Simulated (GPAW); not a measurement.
## SrHfN2 (R-3m): G0W0 with GPAW, start to end

Wanted: ground state, empty states, screening and self-energy for SrHfN2 (R-3m).

Calculated with GPAW 26.7.0; LDA and many-body steps on it, plane waves.

This is a report of a sequence of runs, with most program output left out.

## 1. The starting structure

It takes space group R-3m (No. 166, trigonal). The conventional cell has a = 3.357 Å, b = 3.357 Å, c = 17.766 Å, α = 90.00°, β = 90.00°, γ = 120.00°. Nearest to Sr lie 6 N at 2.64 Å. Nearest to Hf lie 6 N at 2.26 Å. Nearest to N lie 3 Hf at 2.26 Å and 3 Sr at 2.64 Å. Farther neighbours and most contacts between anions are not listed.

Coordinates:

```cif
data_structure
_symmetry_space_group_name_H-M 'P 1'
_symmetry_Int_Tables_number 1
_cell_length_a 6.2311
_cell_length_b 6.2311
_cell_length_c 6.2311
_cell_angle_alpha 31.252
_cell_angle_beta 31.252
_cell_angle_gamma 31.252
_cell_volume 57.79
loop_
_atom_site_label
_atom_site_type_symbol
_atom_site_fract_x
_atom_site_fract_y
_atom_site_fract_z
_atom_site_occupancy
Sr1 Sr 0.00000 0.00000 0.00000 1
Hf2 Hf 0.50000 0.50000 0.50000 1
N3 N 0.23263 0.23263 0.23263 1
N4 N 0.76737 0.76737 0.76737 1
```

The cell and positions are those that the Materials Project relaxed with its own functionals (PBE, PBE+U or r2SCAN), kept fixed. Spin-orbit coupling is left out unless a step names it.

## 2. Ground state

This step: GPAW 26.7.0; DFT, LDA, plane waves, PAW.

The ground-state density comes first.

File run.py:

```python
import json
import numpy as np
from gpaw.mpi import world
from ase import Atoms
from gpaw import GPAW, PW, FermiDirac

atoms = Atoms(['Sr', 'Hf', 'N', 'N'],
    cell=[[1.6783631056, 0.9690033908, 5.9220280018],
      [-1.6783631056, 0.9690033908, 5.9220280018],
      [0.0000000000, -1.9380067816, 5.9220280018]],
    scaled_positions=[[0.0000000000, 0.0000000000, 0.0000000000],
      [0.5000000000, 0.5000000000, 0.5000000000],
      [0.2326320000, 0.2326320000, 0.2326320000],
      [0.7673680000, 0.7673680000, 0.7673680000]],
    pbc=(True, True, True))
calc = GPAW(mode=PW(600),
    xc='LDA',
    kpts={'size': (8, 8, 8), 'gamma': True},
    occupations=FermiDirac(0.001),
    nbands=-8,
    convergence={'density': 1e-6, 'bands': -3},
    maxiter=100,
    txt='gs.txt')
atoms.calc = calc
res = {'energy': atoms.get_potential_energy()}
kpts = calc.get_ibz_k_points()
res['kpts'] = kpts
res['eigenvalues'] = [calc.get_eigenvalues(kpt=k) for k in range(len(kpts))]
res['n_electrons'] = calc.get_number_of_electrons()
calc.write('gs.gpw')

if world.rank == 0:
    with open('result.json', 'w') as f:
        json.dump(res, f, default=lambda x: x.tolist())
```

Command:

```
$ mpirun -n 4 gpaw python run.py
```

It took 38 s on 4 MPI ranks of Arm Neoverse V2, shared host; peak memory 1.1 GiB; 2.5 min of CPU time.

Numbers from this step:

| Item | Value |
| --- | --- |
| total energy | -34.48 eV |
| gap | 0.2486 eV |
| k of the valence top | 0, 0, 0 |
| k of the conduction bottom | 0.5, 0.5, 0 |
| least direct gap | 0.8151 eV |

The gap is indirect, with the least direct gap 0.57 eV higher.

## 3. Empty states on the mesh, 4×4×4 mesh, 78 bands

The sums over transitions need many empty states on a uniform mesh; this step solves for them.

File run.py:

```python
import json
import numpy as np
from gpaw.mpi import world
from gpaw import GPAW

calc = GPAW('gs.gpw').fixed_density(kpts={'size': (4, 4, 4), 'gamma': True},
    nbands=91,
    convergence={'bands': 78},
    txt='nscf.txt')
calc.write('full.gpw', mode='all')
res = {}
kpts = calc.get_ibz_k_points()
res['kpts'] = kpts
res['eigenvalues'] = [calc.get_eigenvalues(kpt=k) for k in range(len(kpts))]
res['n_electrons'] = calc.get_number_of_electrons()

if world.rank == 0:
    with open('result.json', 'w') as f:
        json.dump(res, f, default=lambda x: x.tolist())
```

Command:

```
$ mpirun -n 4 gpaw python run.py
```

Elapsed: 32 s, on 4 MPI ranks; peak memory 1.1 GiB.

This step gave:

```
gap                                                           : 0.2486 eV
k of the valence top                                          : 0, 0, 0
k of the conduction bottom                                    : 0.5, 0.5, 0
least direct gap                                              : 0.8151 eV
k points computed                                             : 13
lowest point of the top converged band, above the valence top : 49.70 eV
```

On this mesh the gap is 0.249 eV.

## 4. Screening and self-energy, 4×4×4 mesh, 68 bands, screening to 65 eV

G0W0 replaces the xc potential by the self-energy, built once from these orbitals. Only a window of levels is corrected, while the sums run over the empty bands that the input names.

This step: G0W0 on LDA, plane waves, PAW.

File run.py:

```python
import json
import numpy as np
from gpaw.mpi import world
from gpaw.response.g0w0 import G0W0

gw = G0W0('full.gpw',
    filename='gw',
    kpts=[0, 10],
    bands=(14, 18),
    ecut=65,
    nbands=68,
    integrate_gamma='WS',
    ppa=True)
gw.calculate()
res = {mode: {k: v for k, v in r.items() if k != 'sigma_eskwn'}
       for mode, r in gw.all_results.items()}

if world.rank == 0:
    with open('result.json', 'w') as f:
        json.dump(res, f, default=lambda x: x.tolist())
```

Command:

```
$ mpirun -n 4 gpaw python run.py
```

The job ended after 80 s (4 MPI ranks; peak memory 2 GiB).

Numbers from this step:

```
G0W0 gap on the points computed              : 0.7407 eV
least direct G0W0 gap on the computed points : 1.388 eV
Z at the valence top                         : 0.7821
Z at the conduction bottom                   : 0.8241
starting gap on the mesh                     : 0.2486 eV
k of the valence top                         : 0, 0, 0
k of the conduction bottom                   : 0.5, 0.5, 0
```

The gap on the mesh goes from 0.25 eV to 0.74 eV, a correction of +0.49 eV.

Limits: finite bands, cutoff and mesh; model gap, bands may invert with spin-orbit coupling; no spin-orbit coupling. v1 is the top filled band, c1 the lowest empty one. The levels before and after the correction (eV, zero at the valence-band top of each column):

```
           conduction bottom  valence top
Kohn-Sham               0.25         0.00
     G0W0               0.74         0.00
```

```
                    level  energy (eV)
Kohn-Sham         Γ v2-v1        0.000
Kohn-Sham            Γ c1        2.273
Kohn-Sham            Γ c2        2.931
Kohn-Sham  (0.5 0.5 0) v2       -0.698
Kohn-Sham  (0.5 0.5 0) v1       -0.567
Kohn-Sham  (0.5 0.5 0) c1        0.249
Kohn-Sham  (0.5 0.5 0) c2        4.802
     G0W0         Γ v2-v1        0.000
     G0W0            Γ c1        2.941
     G0W0            Γ c2        3.858
     G0W0  (0.5 0.5 0) v2       -0.828
     G0W0  (0.5 0.5 0) v1       -0.647
     G0W0  (0.5 0.5 0) c1        0.741
     G0W0  (0.5 0.5 0) c2        5.911
```

## 5. Where the time went

Times are wall times on 4 MPI ranks of Arm Neoverse V2, shared host, good to a factor of about two.

```
                     step  time  share  memory (GiB)
             ground state  38 s   25 %           1.1
 empty states on the mesh  32 s   21 %           1.1
screening and self-energy  80 s   54 %           2.0
```

## 6. Results

```
LDA gap              : 0.25 eV, indirect
G0W0 gap on the mesh : 0.74 eV
GW settings          : 4×4×4 mesh, 68 bands, screening to 65 eV, Godby-Needs plasmon pole
known limits         : not at the basis limit; no spin-orbit coupling
```

In words: G0W0 moves the gap on the mesh from 0.25 eV to 0.74 eV (+0.49 eV), with Z of 0.78 and 0.82 at the edges. Only 2 of the mesh's irreducible points were corrected, so a valley elsewhere could overtake. The dearest step here is «screening and self-energy». Bands and cutoff are finite, so the gap is not at the basis limit. The miss can reach some tenths of an eV and take either sign; the mesh is an error of its own. These stock PAW sets were not made for GW; the filled d or f shell of Hf lies in the frozen core, which bears on start and correction. In the G0W0 run levels were corrected at 2 k points alone, so a gap called «on the mesh» is the least over those, and an edge elsewhere would be missed. The many-body steps are scalar-relativistic: spin-orbit coupling is not in them.

[Paths, hosts, dates, memory and timing lines, banners, echoed tables and standing remarks are left out of the program output.]

[Logs are printed without paths, hosts, clocks, repeated set-up lines and the standing remarks that a program may print on its own settings, such as how far it seeks lower states.]

[Runs of the session that timed out or met a known fault of the program may be left out.]

[Hosts, paths, dates, database ids (printed as entryN), source tags and the programs' standing remarks are cut or masked in the printed files.]
